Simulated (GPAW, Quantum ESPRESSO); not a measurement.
# Core-hole calculation of the Zn K edge in ZnO (zincite, P6_3mc), part 5 of 6

Do two independent programs agree on the Zn K edge of ZnO (zincite, P6_3mc)? The same cell and functional are run with XSpectra and with GPAW.

Quantum ESPRESSO 7.5 and GPAW 26.7.0; core-hole supercells, plane-wave PAW PBE.

So far. Step 10 (The field without a hole (GPAW)): The mesh shows a gap of 0.77 eV, so the hole is first treated in a charged cell, without the excited electron. Step 11 (Spectrum without a core hole, Zn atom 1 (GPAW)): Main maxima below 30 eV (height): 12.8 eV (2.54) and 22.2 eV (1.42). 

## Step 13: Spectrum with FCH, Zn atom 1 (GPAW)

Level of this step: X-ray absorption from dipole matrix elements to empty bands, plane-wave PAW PBE (GPAW).

The holes are 7.7 Å apart. The excited electron is left out and a uniform background balances the charge. After the field has converged, empty bands are computed with the density fixed and the dipole matrix elements are summed.

Contents of xas.py:

```python
import numpy as np
from ase import Atoms
from ase.parallel import parprint, paropen
from gpaw import GPAW, PW, FermiDirac, Mixer, MixerDif, setup_paths
from gpaw.test import gen
setup_paths.insert(0, '.')
gen('Zn', name='fch1s', xcname='PBE', corehole=(1, 0, 1), write_xml=True)
from gpaw.mpi import world
world.barrier()

atoms = Atoms('Zn16O16',
    cell=[[-4.873962, 2.81398327, 5.205709],
     [4.873962, -2.81398327, 5.205709],
     [3.249308, 5.62796655, 5.205709]],
    scaled_positions=[[0.79166667, 0.95833333, 0.25],
     [0.29166667, 0.45833333, 0.25],
     [0.41666667, 0.08333333, 0.5],
     [0.91666667, 0.58333333, 0.5],
     [0.04166667, 0.20833333, 0.75],
     [0.54166667, 0.70833333, 0.75],
     [0.66666667, 0.33333333, 0],
     [0.16666667, 0.83333333, 0],
     [0.20833333, 0.04166667, 0.25],
     [0.70833333, 0.54166667, 0.25],
     [0.83333333, 0.16666667, 0.5],
     [0.33333333, 0.66666667, 0.5],
     [0.45833333, 0.29166667, 0.75],
     [0.95833333, 0.79166667, 0.75],
     [0.08333333, 0.41666667, 0],
     [0.58333333, 0.91666667, 0],
     [0.39783833, 0.23117167, 0.25],
     [0.89783833, 0.73117167, 0.25],
     [0.02283833, 0.35617167, 0.5],
     [0.52283833, 0.85617167, 0.5],
     [0.64783833, 0.48117167, 0.75],
     [0.14783833, 0.98117167, 0.75],
     [0.27283833, 0.60617167, 0],
     [0.77283833, 0.10617167, 0],
     [0.98117167, 0.14783833, 0.25],
     [0.48117167, 0.64783833, 0.25],
     [0.60617167, 0.27283833, 0.5],
     [0.10617167, 0.77283833, 0.5],
     [0.23117167, 0.39783833, 0.75],
     [0.73117167, 0.89783833, 0.75],
     [0.85617167, 0.52283833, 0],
     [0.35617167, 0.02283833, 0]],
    pbc=True)
atoms.calc = calc = GPAW(legacy_gpaw=True, mode=PW(500, force_complex_dtype=True), xc='PBE', setups={0: 'fch1s'},
    kpts={'size': (3, 3, 3), 'gamma': True}, occupations=FermiDirac(0.02),
    charge=0, mixer=Mixer(0.1, 5, 50), maxiter=150,
    convergence={'density': 0.0001, 'eigenstates': 1e-6}, txt='scf.txt')
energy = atoms.get_potential_energy() + calc.get_reference_energy()
ef = calc.get_fermi_level()
out = dict(energy=energy, fermi=ef, forces=atoms.get_forces().tolist())
parprint(f'all-electron energy {energy:.4f} eV, Fermi level {ef:.4f} eV')
ev = np.array([[calc.get_eigenvalues(k, s) for k in range(len(calc.get_ibz_k_points()))] for s in range(calc.get_number_of_spins())])
out['homo'], out['lumo'], out['counts'] = ev[ev < ef].max(), ev[ev > ef].min(), sorted(set((ev < ef).sum((0, 2)).tolist()))
out['filled'] = (ev[:, 0] < ef).sum(1).tolist()

from ase.units import Ha
from gpaw.xas import dipole_matrix_elements
nb = int(calc.get_number_of_electrons() / 2) + 229
top, nb = nb, nb + 8 + nb // 12
nscf = calc.fixed_density(kpts={'size': (3, 3, 3), 'gamma': True}, nbands=nb,
    convergence={'bands': top, 'eigenstates': 5e-3}, maxiter=60, txt='nscf.txt')
cell = atoms.cell.array
ops = [cell.T @ U.T @ np.linalg.inv(cell.T) for U in nscf.wfs.kd.symmetry.op_scc]
filled = [144]  # bands filled in the ground state, by spin
E = np.arange(-6, 34, 0.1)
fwhm = np.interp(E, [4, 25], [1.67, 3.5])
Y, X, zero, highest = 0, 0, 1e9, 1e9
for spin in range(nscf.get_number_of_spins()):
    wfs = nscf.wfs
    mine = wfs.bd.get_slice()  # this rank's bands
    A = dipole_matrix_elements(wfs.setups[0])
    eps = np.zeros((wfs.kd.nibzkpts, nb))
    d = np.zeros((3, A.shape[1], wfs.kd.nibzkpts, nb), complex)
    for kpt in wfs.kpt_u:
        if kpt.s == spin and 0 in kpt.P_ani:
            eps[kpt.k, mine] = kpt.eps_n * Ha
            d[:, :, kpt.k, mine] = (kpt.weight * wfs.nspins / 2) ** 0.5 * np.inner(A, kpt.P_ani[0])
    world.sum(eps)
    world.sum(d)
    T = np.einsum('amkn,bmkn->abkn', d, d.conj()).real
    T = sum(np.einsum('ai,ijkn,bj->abkn', R, T, R) for R in ops) / len(ops)
    empty = np.ones_like(eps, bool) & (np.arange(nb) >= filled[spin])
    zero, highest = min(zero, eps[empty].min()), min(highest, eps[:, top - 1].min())
    lines = [(eps, T, empty)] if spin == 0 else lines + [(eps, T, empty)]
for eps, T, empty in lines:
    f = np.einsum('aakn->akn', T).reshape(3, -1)
    x = eps.ravel() - zero
    w = np.interp(x, E, fwhm) / 2.35482
    g = np.exp(-0.5 * ((E[:, None] - x) / w) ** 2) / (w * (2 * np.pi) ** 0.5)
    Y = Y + (f * empty.ravel()) @ g.T
    X = X + (f * ~empty.ravel()) @ g.T
out.update(E=E.round(2).tolist(), xas=Y.tolist(), xes=X.tolist(), zero=zero, valid=highest - zero, nk=len(eps), nb=nb)
for i in range(0, len(E), 10):
    parprint(f'{E[i]:7.2f}', *(f'{v:10.3e}' for v in Y[:, i]))
import json
with paropen('out.json', 'w') as f:
    json.dump(out, f)
```

Launch:

```sh
OMP_NUM_THREADS=1 mpirun -n 4 gpaw python xas.py
```

Numbers of over 12 decimals in the logs are rounded to 6 here.

Log:

```text
Input parameters:
  convergence: {density: 0.0001,
                eigenstates: 1e-06}
  kpts: {gamma: True,
         size: (3, 3, 3)}
  maxiter: 150
  mixer: {backend: pulay,
          beta: 0.1,
          method: separate,
          nmaxold: 5,
          weight: 50}
  mode: {ecut: 500.0,
         force_complex_dtype: True,
         name: pw}
  occupations: {fixmagmom: False,
                name: fermi-dirac,
                width: 0.02}
  setups: {0: fch1s}
  xc: PBE

Initialize ...

[... PAW data sets ...]

Reference energy: -804736.090627  # eV

Spin-paired calculation

[... convergence settings ...]
Symmetries present (total): 1
  [... symmetry matrices ...]

27 k-points: 3 x 3 x 3 Monkhorst-Pack grid
14 k-points in the irreducible part of the Brillouin zone
       k-points in crystal coordinates                weights
   0:     0.00000000    0.00000000    0.00000000          1/27
   1:     0.00000000    0.00000000    0.33333333          2/27
   2:     0.00000000    0.33333333   -0.33333333          2/27
   3:     0.00000000    0.33333333    0.00000000          2/27
   4:     0.00000000    0.33333333    0.33333333          2/27
   5:     0.33333333   -0.33333333   -0.33333333          2/27
   6:     0.33333333   -0.33333333    0.00000000          2/27
   7:     0.33333333   -0.33333333    0.33333333          2/27
   8:     0.33333333    0.00000000   -0.33333333          2/27
   9:     0.33333333    0.00000000    0.00000000          2/27
          ...
  13:     0.33333333    0.33333333    0.33333333          2/27

Wave functions: Plane wave expansion
  Cutoff energy: 500.000 eV
  Number of coefficients (min, max): 9640, 9681
  Pulay-stress correction: 0.000000 eV/Ang^3 (de/decut=0.000000)
  Using FFTW library
  Wavefunction extrapolation:
    Improved wavefunction reuse through dual PAW basis

Occupation numbers: Fermi-Dirac:
  width: 0.0200  # eV

Eigensolver
   Davidson(niter=2)

Densities:
  Coarse grid: 40*40*45 grid
  Fine grid: 80*80*90 grid
  Total Charge: 1.000000

Density mixing:
  Method: separate
  Backend: pulay
  Linear mixing parameter: 0.1
  old densities: 5
  Width of damping distribution: 1.1
  Damping of long wavelength oscillations: 50

[... Hamiltonian set-up ...]
Number of atoms: 32
Number of atomic orbitals: 208
Number of bands in calculation: 177
Number of valence electrons: 288
Bands to converge: occupied

... initialized

Initializing position-dependent things.

Density initialized from atomic densities
Creating initial wave functions:
  177 bands from LCAO basis set

                       Zn
                          O

                  Zn   O  Zn

                 O   Zn  O       O
               Zn      Zn
          O      Zn      Zn

             O    ZnZn    Zn O

         O   Zn  O   Zn  O

                    O  Zn
                 Zn
             O      Zn

Atomic positions and initial magnetic moments

Positions:
   0 Zn     1.624654    0.937994   10.411418    ( 0.0000,  0.0000,  0.0000)
   1 Zn     1.624654    0.937994    5.205709    ( 0.0000,  0.0000,  0.0000)
   2 Zn    -0.000000    3.751978    5.205709    ( 0.0000,  0.0000,  0.0000)
   3 Zn    -0.000000    3.751978   10.411418    ( 0.0000,  0.0000,  0.0000)
   4 Zn     3.249308    3.751978    5.205709    ( 0.0000,  0.0000,  0.0000)
   5 Zn     3.249308    3.751978   10.411418    ( 0.0000,  0.0000,  0.0000)
   6 Zn    -1.624654    0.937994    5.205709    ( 0.0000,  0.0000,  0.0000)
[...]
29 O      3.249308    3.751978   12.384434    ( 0.0000,  0.0000,  0.0000)
  30 O     -1.624654    0.937994    7.178725    ( 0.0000,  0.0000,  0.0000)
  31 O     -1.624654    0.937994    1.973016    ( 0.0000,  0.0000,  0.0000)

Unit cell:
           periodic     x           y           z      points  spacing
  1. axis:    yes   -4.873962    2.813983    5.205709    40     0.1647
  2. axis:    yes    4.873962   -2.813983    5.205709    40     0.1647
  3. axis:    yes    3.249308    5.627967    5.205709    45     0.1444

  Lengths:   7.666382   7.666382   8.326549
  Angles:   64.879336  64.879336  94.464105

Effective grid spacing dv^(1/3) = 0.1742

iter:   1  -176.266134
iter:   2  -165.060502   -0.52  -1.00
iter:   3  -154.678300   -0.58  -1.11
iter:   4  -154.480383   -1.85  -1.48
iter:   5  -154.590025   -2.37  -1.71
iter:   6  -154.418563   -2.84  -2.35
iter:   7  -154.405191   -2.79  -2.31
iter:   8  -154.407459c  -3.64  -2.90
iter:   9  -154.407207c  -4.39  -3.06
iter:  10  -154.407243c  -5.07  -3.15
iter:  11  -154.407029c  -5.18  -3.22
iter:  12  -154.406962c  -5.32  -3.65
iter:  13  -154.406962c  -6.01c -3.93
iter:  14  -154.406955c  -6.28c -4.05c

Converged after 14 iterations.

Dipole moment: (-0.082814, -0.484081, -0.083929) |e|*Ang

Energy contributions relative to reference atoms: (reference = -804736.090627)

Kinetic:       +273.756271
Potential:     -242.719151
External:        +0.000000
XC:            -185.710582
Entropy (-ST):   -0.000000
Local:           +0.266507
SIC:             +0.000000
--------------------------
Free energy:   -154.406955
Extrapolated:  -154.406955

Showing only first 2 kpts
 Kpt  Band  Eigenvalues  Occupancy
  0   142      3.98742    2.00000
  0   143      3.98989    2.00000
  0   144      4.62643    0.00000
  0   145      8.15968    0.00000

  1   142      3.80162    2.00000
  1   143      3.84627    2.00000
  1   144      5.84878    0.00000
[...]
Fermi level: 4.31474

Gap: 0.637 eV
Transition (v -> c):
  (s=0, k=0, n=143, [0.00, 0.00, 0.00]) -> (s=0, k=0, n=144, [0.00, 0.00, 0.00])
No difference between direct/indirect transitions

Forces in eV/Ang:
  0 Zn    0.00011   -0.00004   -0.05763
  1 Zn   -0.02821    0.01635   -0.01464
  2 Zn    0.52108   -0.23632    0.09028
  3 Zn   -0.05237    0.54282    0.09058
  4 Zn   -0.46370   -0.32956    0.09022
  5 Zn    0.05360    0.56649    0.09027
  6 Zn    0.46525   -0.33301    0.09025
[...]
29 O     0.02986   -0.10801    0.07253
 30 O    -0.02606    0.17191    0.07363
 31 O     0.08169    0.06677    0.07165
Scalar-relativistic atomic PBE calculation for Zn (Zinc, Z=30)
Core hole in 1s state (1s occupation: 1.0)
600 radial gridpoints.
|------------------------------------------------|
|------------------------------------------------|
[... the atom generator's iteration count ...]

Energy contributions:
-------------------------
Kinetic:    +1457.970091
XC:           -62.631801
Potential:  -2834.535616
-------------------------
Total:      -1439.197326

state      eigenvalue         ekin         rmax
-----------------------------------------------
1s^1.0 :  -363.089361   458.784609        0.033
2s^2.0 :   -45.681210    90.109297        0.185
2p^6.0 :   -40.586365    89.039872        0.147
3s^2.0 :    -5.602745    20.202422        0.571
3p^6.0 :    -3.926114    18.237897        0.568
3d^10.0:    -1.022506    13.067112        0.532
4s^2.0 :    -0.591866     2.112153        1.874
4p^0.0 :    -0.335189     1.283448        2.317
-----------------------------------------------
(units: Bohr and Hartree)

Generating PAW setup
Kinetic energy of the core from tauc = 1335.832873827155
Cutoffs:
rc(s)=2.430
rc(p)=2.400
rc(d)=2.230
rc(vbar)=2.260
rc(comp)=2.200
rc(nct)=2.430

Kinetic energy of the core states: 1323.074664
Charge: 1.0
Core electrons: 17.0
Valence electrons: 12.0
Pseudo-core charge: 0.062099
Shape function alpha=2.066
Pseudo-electron charge 3.417638
state    eigenvalue         norm
--------------------------------
4s(2) :    -0.591866     1.201133
*s    :     0.408134
4p(0) :    -0.335189     1.021145
*p    :     0.664811
3d(10):    -1.022506     0.095327
*d    :    -0.022506
--------------------------------

Diagonalizing with gridspacing h=0.050

state   all-electron     PAW
-------------------------------
4s:      -0.591866    -0.592148
4p:      -0.335189    -0.335391
3d:      -1.022506    -1.022962
*f:                   -0.019081
-------------------------------
all-electron energy -804890.4976 eV, Fermi level 4.3147 eV
[...]
31.00  1.260e-07  1.272e-07  1.138e-07
  32.00  1.192e-07  1.199e-07  9.945e-08
  33.00  1.099e-07  1.094e-07  9.647e-08
```

The Zn K spectrum, Zn atom 1, full core hole (charged cell) (energy from the lowest empty level; intensity scaled to a mean of 1 over the first 20 eV; polarised curves are means over the symmetry-equivalent atoms):

| E (eV) | isotropic | ε ⊥ c | ε ∥ c |
| --- | --- | --- | --- |
| -2.0 | 0.00 | 0.00 | 0.00 |
| -1.0 | 0.00 | 0.00 | 0.00 |
| 0.0 | 0.00 | 0.00 | 0.00 |
| 1.0 | 0.01 | 0.01 | 0.01 |
| 2.0 | 0.05 | 0.05 | 0.05 |
| 3.0 | 0.21 | 0.22 | 0.20 |
| 4.0 | 0.63 | 0.64 | 0.59 |
| 5.0 | 1.05 | 1.07 | 1.00 |
| 6.0 | 1.21 | 1.19 | 1.26 |
| 7.0 | 1.33 | 1.16 | 1.67 |
| 8.0 | 1.37 | 1.13 | 1.87 |
| 9.0 | 1.65 | 1.51 | 1.91 |
| 10.0 | 2.02 | 2.27 | 1.51 |
| 11.0 | 2.06 | 2.57 | 1.04 |
| 12.0 | 1.75 | 2.12 | 1.01 |
| 13.0 | 1.31 | 1.31 | 1.32 |
| 14.0 | 1.04 | 0.77 | 1.59 |
| 15.0 | 0.83 | 0.58 | 1.34 |
| 16.0 | 0.66 | 0.54 | 0.88 |
| 17.0 | 0.62 | 0.56 | 0.74 |
| 18.0 | 0.71 | 0.65 | 0.82 |
| 19.0 | 0.88 | 0.82 | 0.99 |
| 20.0 | 1.06 | 1.01 | 1.15 |
| 21.0 | 1.16 | 1.15 | 1.18 |
| 22.0 | 1.14 | 1.18 | 1.05 |
| 23.0 | 1.04 | 1.13 | 0.87 |
| 24.0 | 0.96 | 1.06 | 0.74 |
| 25.0 | 0.88 | 0.97 | 0.70 |
| 26.0 | 0.80 | 0.84 | 0.72 |
| 27.0 | 0.76 | 0.75 | 0.78 |
| 28.0 | 0.76 | 0.72 | 0.85 |
| 29.0 | 0.78 | 0.74 | 0.87 |
| 30.0 | 0.77 | 0.76 | 0.79 |
| 31.0 | 0.73 | 0.76 | 0.68 |
| 32.0 | 0.67 | 0.71 | 0.59 |

Main maxima below 30 eV (height): 10.6 eV (2.09) and 21.2 eV (1.16). 

The hole costs E(hole) − E(ground) = 9685.35 eV, and the lowest empty level of the hole cell on the spectrum's mesh lies at 4.63 eV, which puts the zero at 9689.98 eV. One term is added: -30.96 eV, since the hole is spin-paired here and a spin-polarised one costs that much less in the free atom (computed apart). The photon energy is then 9659.02 eV. The tabulated edge of the element is 9659 eV. The functional and the charged cell's background leave an error of a few eV in such absolute values.

[end of part 5 of 6]

[Banner, clock and machine lines of the logs are left out without a mark of their own.]

[Logs are printed without paths, hosts, clocks, repeated set-up lines and the standing remarks that a program may print on its own settings, such as how far it seeks lower states.]

[Hosts, paths, dates, database ids (printed as entryN), source tags and the programs' standing remarks are cut or masked in the printed files.]

[Lists of maxima count a maximum above −3 eV only where it reaches 4 % of the highest in the window and stands out from its surroundings by 2 % of it (1.5 % where it reaches 55 %); shoulders and weaker maxima are passed over, and of the rest the first, up to two pre-edge ones and the few strongest are named.]
